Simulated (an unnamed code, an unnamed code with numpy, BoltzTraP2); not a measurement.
# SiC (Moissanite 3C): band edges, effective masses and transport, part 2 of 2

Wanted: the gap, valleys, effective masses and constant-relaxation-time transport of SiC (Moissanite 3C).

unnamed code; DFT PBE, scalar-relativistic, plane waves, PAW.

So far, gap on the ground-state mesh (eV): step 2 (a first look on a coarse mesh) 1.36; step 5 (k-mesh 10×10×10, smearing width 0.01 eV, other band count) 1.36. Also hole density-of-states mass at 300 K (m_e): step 6 (transport from the interpolated bands) 3.31.

## (7) The same bands in BoltzTraP2

BoltzTraP2 reads the same dense bands, as an independent check.

This step: DFT PBE, scalar-relativistic, plane waves, PAW; rigid bands, constant relaxation time (BoltzTraP2 26.3.1).

Started as:

```sh
> btp2 -vv -n 4 interpolate -m 10 -e -0.1 -E 0.1 boltztrap.boltztrap
> btp2 -vv -n 4 integrate interpolation.bt2 200:900:200
```

It took 10 s on 4 threads of Intel Xeon 6975P-C (Granite Rapids), shared host; peak memory 0.95 GiB.

Resolved: 1.6 or more steps of the interpolation mesh to the thermal or Fermi wavevector, and some 400 points in the thermal shell; interpolated between the rows of .condtens and .halltens to the stated doping; x, y and z agree. Transport, by row, the first 40 of 48 rows:

```tsv
T (K)	doping (cm^-3, + holes)	mu - E_VBM (eV)	S x (uV/K)	sigma/tau x (1/(Ω m s))	kappa_e/tau x (W/(m K s))	R_H xyz, B along z (cm³/C)	resolved by the mesh
200	-1.00e21	1.847	-15.6	7.59e19	3.94e14	-0.00591	no
200	-3.00e20	1.589	-35	2.55e19	1.28e14	-0.0196	no
200	-1.00e20	1.47	-60.7	9.35e18	4.09e13	-0.0565	no
200	-3.00e19	1.405	-125.2	2.84e18	1.17e13	-0.19	no
200	-1.00e19	1.371	-200.4	9.46e17	3.83e12	-0.578	no
200	-1.00e18	1.325	-387.6	9.74e16	3.66e11	-5.62	no
200	1.00e18	0.0764	583.4	5.18e16	1.67e11	5.28	no
200	1.00e19	0.0361	385.6	5.16e17	1.68e12	0.526	no
200	3.00e19	0.0157	292.6	1.54e18	5.09e12	0.173	no
200	1.00e20	-0.01	194.6	4.98e18	1.72e13	0.0502	yes
200	3.00e20	-0.0427	111.4	1.40e19	5.43e13	0.0156	no
200	1.00e21	-0.1113	52	4.24e19	1.85e14	0.00411	no
400	-1.00e21	1.845	-29.5	7.78e19	7.48e14	-0.0057	yes
400	-3.00e20	1.585	-61.5	2.58e19	2.36e14	-0.0193	no
400	-1.00e20	1.462	-113.2	9.07e18	7.57e13	-0.0575	no
400	-3.00e19	1.386	-197.5	2.79e18	2.14e13	-0.191	yes
400	-1.00e19	1.337	-285.2	9.35e17	6.98e12	-0.573	yes
400	-1.00e18	1.253	-480.1	9.40e16	6.90e11	-5.72	yes
400	1.00e18	0.1877	665.3	4.62e16	3.08e11	4.79	yes
400	1.00e19	0.1079	467.2	4.61e17	3.10e12	0.478	yes
400	3.00e19	0.0689	373.2	1.38e18	9.33e12	0.159	yes
400	1.00e20	0.0236	271.7	4.53e18	3.15e13	0.0469	yes
400	3.00e20	-0.0251	183.7	1.32e19	9.74e13	0.0151	yes
400	1.00e21	-0.1048	102.1	4.12e19	3.42e14	0.00425	yes
600	-1.00e21	1.841	-43.4	7.75e19	1.09e15	-0.00569	yes
600	-3.00e20	1.577	-88.6	2.56e19	3.34e14	-0.0193	yes
600	-1.00e20	1.447	-154.2	8.90e18	1.07e14	-0.0577	no
600	-3.00e19	1.356	-245.6	2.73e18	3.08e13	-0.192	yes
600	-1.00e19	1.29	-336.5	9.14e17	1.01e13	-0.575	yes
600	-1.00e18	1.167	-533.1	9.17e16	1.00e12	-5.75	yes
600	1.00e18	0.3114	714.9	4.35e16	4.41e11	4.56	yes
600	1.00e19	0.1919	516.8	4.34e17	4.43e12	0.456	yes
600	3.00e19	0.1342	422.5	1.30e18	1.33e13	0.152	yes
600	1.00e20	0.0687	320.2	4.31e18	4.47e13	0.0451	yes
600	3.00e20	0.0025	229.5	1.27e19	1.36e14	0.0148	yes
600	1.00e21	-0.0925	138.8	4.06e19	4.73e14	0.00427	yes
800	-1.00e21	1.836	-57.5	7.70e19	1.41e15	-0.0057	yes
800	-3.00e20	1.567	-113.1	2.53e19	4.24e14	-0.0193	yes
800	-1.00e20	1.426	-186.6	8.75e18	1.36e14	-0.0578	yes
800	-3.00e19	1.318	-281.8	2.67e18	3.99e13	-0.192	yes
```

Where its mesh resolves the carriers it lies within 1 µV/K of the own sums, in the mean over directions.

## (8) Transport again, with the gap or the interpolation changed

A gap that is too small overstates the minority carriers when hot, so the conduction bands are shifted up rigidly.

This step: DFT PBE, scalar-relativistic, plane waves, PAW (unnamed code with numpy post-processing).

This step gave:

| Property | Result |
| --- | --- |
| gap used | 2.39 eV |

Mean of the diagonal. Table of Seebeck coefficient by n-type doping:

```tsv
n-type doping (cm^-3)	300 K (μV/K)	600 K (μV/K)	900 K (μV/K)
1.0e17	-641	-732	-785
1.0e18	-443	-533	-587
3.0e18	-349	-439	-493
1.0e19	-249	-337	-390
3.0e19	-	-246	-297
1.0e20	-89.8	-155	-201
3.0e20	-45.9	-88.5	-124
1.0e21	-21.8	-43.4	-64.4
```

Mean of the diagonal. Seebeck coefficient against p-type doping:

```tsv
p-type doping (cm^-3)	300 K (μV/K)	600 K (μV/K)	900 K (μV/K)
1.0e17	830	914	963
1.0e18	632	715	764
3.0e18	537	620	670
1.0e19	434	517	566
3.0e19	340	422	472
1.0e20	239	320	369
3.0e20	153	229	276
1.0e21	79.7	138	180
```

Settings: bands on 24×24×24 points, 2526 star functions (5 a point), sums on 120×120×120; conduction bands shifted by 1.03 eV, to a gap of 2.39 eV (a typed value near the measured gaps).

For p-type 1e18 cm⁻³ at 900 K the Seebeck coefficient goes from 759 to 764 µV/K.

## (9) Summary of results

```yaml
gap: 1.359 eV, indirect
valence_band_maximum: Γ
conduction_band_minimum: X
electron_masses_m: 0.218, 0.218, 0.631
electron_valleys: 3
hole_masses_along_100_from_the_top_branch_down_m: 0.595, 0.595, 0.368
hole_masses_along_111_from_the_top_branch_down_m: 1.65, 1.65, 0.205
seebeck_coefficient_at_300_k_n_type_1e19_cm_minus3_x_y_z: -249, -249, -249 µV/K
seebeck_coefficient_at_300_k_p_type_1e19_cm_minus3_x_y_z: 434, 434, 434 µV/K
```

In words: SiC (Moissanite 3C) has an indirect gap of 1.36 eV at this level, from Γ to X, with conductivity masses of 0.28 mₑ (from the curvature) for electrons and 0.58 mₑ (thermal average) for holes. The conduction valley is anisotropic: its heaviest mass is 2.9 times its lightest. The valence top is 3-fold degenerate, so holes have several branches whose masses depend on direction. At 1e20 cm⁻³ and 300 K the power factor over τ is larger for holes, by a factor of 3.7; equal relaxation times are assumed, which favours heavy bands. At low doping and high temperature, carriers excited across this gap cut the Seebeck coefficient and raise the Lorenz number. BoltzTraP2 and the finer own interpolation differ by 0 µV/K in the median over 11 shared points, 0 at most. Between 1e17 and 1e18 cm⁻³ the Seebeck coefficient of holes falls by 198 µV/K, the (k/e) ln 10 = 198 µV/K a decade of a non-degenerate gas. Semilocal functionals usually give gaps that are too small, and light masses that are too light along with them. The cell is held at the given size, where this functional leaves a pressure of 3.3 GPa; gaps, masses and elastic constants belong to that cell. Without spin–orbit coupling the valence top is threefold; the coupling would split off one band and change the heavy-hole masses.

Computed beside measured:

```
                 quantity  measured              PBE
band gap (least gap) (eV)       2.4  1.36 (-1.04 eV)
```

Measured values from pmc:7200658 (2020).

**Verdict.** The band gap is off by -1.04 eV: a clear miss. Local and semilocal functionals usually give gaps below the measured ones. Zero-point and thermal motion shift the measured gap.

[Launcher and loader lines and one remark on files are left out of these logs.]

[Logs are printed without paths, hosts, clocks, repeated set-up lines and the standing remarks that a program may print on its own settings, such as how far it seeks lower states.]

[Hosts, paths, dates, database ids (printed as entryN), source tags and the programs' standing remarks are cut or masked in the printed files.]
